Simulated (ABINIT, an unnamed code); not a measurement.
# Ag3SI (Pm-3m): Bethe-Salpeter spectra with ABINIT, part 2 of 2

Aim: the absorption spectrum of Ag3SI (Pm-3m) with electron-hole interaction, and what each part of the kernel does.

ABINIT 10.8.3 and the unnamed code; PBEsol and many-body steps on it, plane waves. Known limits of the many-body steps: not at the basis limit; d shell near the gap, gap tends to lie low; no spin-orbit coupling; coarse k mesh; bindings not settled in the k mesh.

So far. Step 8 (Dielectric constant by perturbation theory): The field response gives a mean ε∞ of 8.82, which the model screening below takes as its input. Step 10 (Empty states on the mesh, 4×4×4 mesh, 52 bands): On this mesh the gap is 1.002 eV.

## (12) Empty states on the mesh, 4×4×4 mesh, 52 bands

This step: DFT, PBEsol, plane waves, norm-conserving pseudopotentials.

run.abi

```
acell 3*1.0 Angstrom
rprim 
  4.890000000000 0.000000000000 0.000000000000
  0.000000000000 4.890000000000 0.000000000000
  0.000000000000 0.000000000000 4.890000000000
ntypat 3
znucl 47 16 53
natom 5
typat 1 1 1 2 3
xred 
  0.500000000000 0.500000000000 0.000000000000
  0.000000000000 0.500000000000 0.500000000000
  0.500000000000 0.000000000000 0.500000000000
  0.500000000000 0.500000000000 0.500000000000
  0.000000000000 0.000000000000 0.000000000000
pp_dirpath "pseudos"
pseudos "Ag.upf, S.upf, I.upf"
ecut 37
ngkpt 4 4 4
nshiftk 1
shiftk 0.11 0.21 0.31
kptopt 3
chksymbreak 0
iscf -2
irdden 1
istwfk *1
nband 52
nbdbuf 4
tolwfr 1e-09
nstep 60
prtvol 0
indata_prefix "in"
outdata_prefix "out"
tmpdata_prefix "tmp"
```

Started as:

```bash
$ OMP_NUM_THREADS=1 mpirun -n 4 abinit run.abi > log
```

This step gave:

- gap: 1.002 eV
- k of the valence top: 0.0275, -0.4475, -0.4225
- k of the conduction bottom: 0.0275, 0.0525, 0.0775
- least direct gap: 1.134 eV
- k points computed: 64
- lowest point of the top converged band, above the valence top: 9.636 eV

On this mesh the gap is 1.002 eV.

## (13) Denser, shifted k mesh (4×4×4)

This step: Bethe-Salpeter equation on PBEsol with a scissors shift, plane waves, norm-conserving pseudopotentials.

Edit run.abi of step 12 so:

```diff
@@ -23,10 +23,23 @@
 chksymbreak 0
-iscf -2
+istwfk *1
+occopt 1
+irdwfk 1
+optdriver 99
+bs_calctype 1
+mbpt_sciss 0.718 eV
+bs_loband 21
+nband 42
+bs_exchange_term 1
+bs_coulomb_term 21
+bs_coupling 0
+bs_algorithm 2
+bs_freq_mesh 0 8 0.05 eV
+zcut 0.15 eV
+ecuteps 3
+ecutwfn 18.5
+inclvkb 2
+mdf_epsinf 8.82
 irdden 1
-istwfk *1
-nband 52
-nbdbuf 4
-tolwfr 1e-09
-nstep 60
-prtvol 0
+bs_haydock_niter 300
+bs_haydock_tol -0.02 0
 indata_prefix "in"
```

Numbers from this step:

* direct gap of the transition levels: 1.851 eV
* transitions in the window: 6720
* Coulomb term of one mesh cell: 0.2372 eV

## (14) Window without empty bands

Edit run.abi of step 13 so:

```diff
@@ -18,6 +18,6 @@
 ecut 37
-ngkpt 4 4 4
+ngkpt 2 2 2
 nshiftk 1
-shiftk 0.11 0.21 0.31
-kptopt 3
+shiftk 0 0 0
+kptopt 1
 chksymbreak 0
@@ -29,17 +29,14 @@
 mbpt_sciss 0.718 eV
-bs_loband 21
-nband 42
+bs_loband 32
+nband 35
 bs_exchange_term 1
-bs_coulomb_term 21
+bs_coulomb_term 11
 bs_coupling 0
-bs_algorithm 2
-bs_freq_mesh 0 8 0.05 eV
+bs_algorithm 1
+bs_freq_mesh 0 5 0.05 eV
 zcut 0.15 eV
-ecuteps 3
+ecuteps 3.6
 ecutwfn 18.5
 inclvkb 2
-mdf_epsinf 8.82
-irdden 1
-bs_haydock_niter 300
-bs_haydock_tol -0.02 0
+irdscr 1
 indata_prefix "in"
```

The run stopped with an error.

The program's words: BSp%nbnds cannot be smaller than homo while BSp%nbnds = 35 and Dtset%nelect =    70.00

The fault put into this input: window without empty bands.

## (15) The runs together

```
                           run   mesh  transitions  broadening (eV)  direct gap (eV)  lowest state (eV)  binding (eV)  mesh cell's term (eV)  tallest peak (eV)  height
                      excitons  2×2×2         1008             0.15            1.622              1.503         0.119                  0.186               2.45    44.1
    triplet (no exchange term)  2×2×2          168             0.15            1.622              1.454         0.168                  0.186                  -       -
           beyond Tamm-Dancoff  2×2×2          168             0.15            1.622              1.500         0.122                  0.186               2.45    41.2
               model screening  2×2×2         1008             0.15            1.622                  -             -                  0.474               2.20    41.6
denser, shifted k mesh (4×4×4)  4×4×4         6720             0.15            1.851                  -             -                  0.237               3.55    12.7
denser, shifted k mesh (4×4×4)  4×4×4         6720             0.15            1.851                  -             -                  0.237               3.55    12.7
```

## (16) Results

```json
{
  "excitons": "lowest state 1.503 eV (not settled in the k mesh)",
  "triplet (no exchange term)": "lowest state 1.454 eV (not settled in the k mesh)",
  "beyond Tamm-Dancoff": "lowest state 1.500 eV (not settled in the k mesh)",
  "model screening": "tallest peak 2.2 eV",
  "denser, shifted k mesh (4×4×4)": "tallest peak 3.5 eV"
}
```

In words: On the 2×2×2 mesh the lowest exciton lies at 1.503 eV, 0.119 eV below the direct gap; one cell of the mesh carries a screened Coulomb term of 0.19 eV, so this binding is not shown settled. That state is dark or weak; the first strong one lies at 1.510 eV. Bindings below are those of the lowest state. Triplet (no exchange term), against «excitons (2×2×2)»: the lowest state moves by −0.048 eV (keys changed: bs_loband, nband, bs_exchange_term and bs_freq_mesh). Triplets are dark. Beyond Tamm-Dancoff, against «excitons (2×2×2)»: the lowest state stays within 0.01 eV (keys changed: bs_loband, nband, bs_coupling and bs_freq_mesh). Model screening, against «excitons (2×2×2)»: the tallest peak goes from 2.45 eV to 2.20 eV (keys changed: bs_coulomb_term, bs_algorithm, irdscr, mdf_epsinf, irdden, bs_haydock_niter and bs_haydock_tol). Denser, shifted k mesh (4×4×4), against «model screening (2×2×2)»: the tallest peak goes from 2.20 eV to 3.55 eV (keys changed: ngkpt, shiftk, kptopt, bs_loband, nband, ecuteps and the band window). Denser, shifted k mesh (4×4×4), against «denser, shifted k mesh (4×4×4)»: the tallest peak stays. For «beyond Tamm-Dancoff» the program prints the energy to 0.01 eV alone, so further digits and smaller shifts mean nothing. A rigid shift treats all transitions alike. In the G0W0 table the openings from the upper filled bands to the empty bands at the same k run from +0.40 to +0.94 eV (median +0.90), where the shift is +0.72 eV, so peaks stand off by such differences. Lines within a few meV of each other can be one level split by numerical noise, or distinct levels. Screening is static and electronic alone, and only transitions inside the band window count. The 2×2×2 mesh is coarse for this cell, which bears on the long-range parts of exchange and screening. A d shell, filled or nearly so, lies near the gap. One-shot GW converges very slowly in bands there, not always from below, and on a semilocal start the gap tends to come out low; starts rich in exact exchange can overshoot instead. The many-body steps are scalar-relativistic: spin-orbit coupling is not in them.

[Paths, hosts, dates, memory and timing lines, banners, echoed tables and standing remarks are left out of the program output.]

[Logs are printed without paths, hosts, clocks, repeated set-up lines and the standing remarks that a program may print on its own settings, such as how far it seeks lower states.]

[Runs of the session that timed out or met a known fault of the program may be left out.]

[Hosts, paths, dates, database ids (printed as entryN), source tags and the programs' standing remarks are cut or masked in the printed files.]

[G0W0 gaps are taken among the corrected bands and points alone; a level outside them can change the order at an edge.]

[Where the unnamed code stands beside ABINIT at settings called matched, ABINIT's density can come from a denser mesh and the files from another edition; pairs whose starting gaps differed by over 0.03 eV were left out, so agreement reads better than it is.]
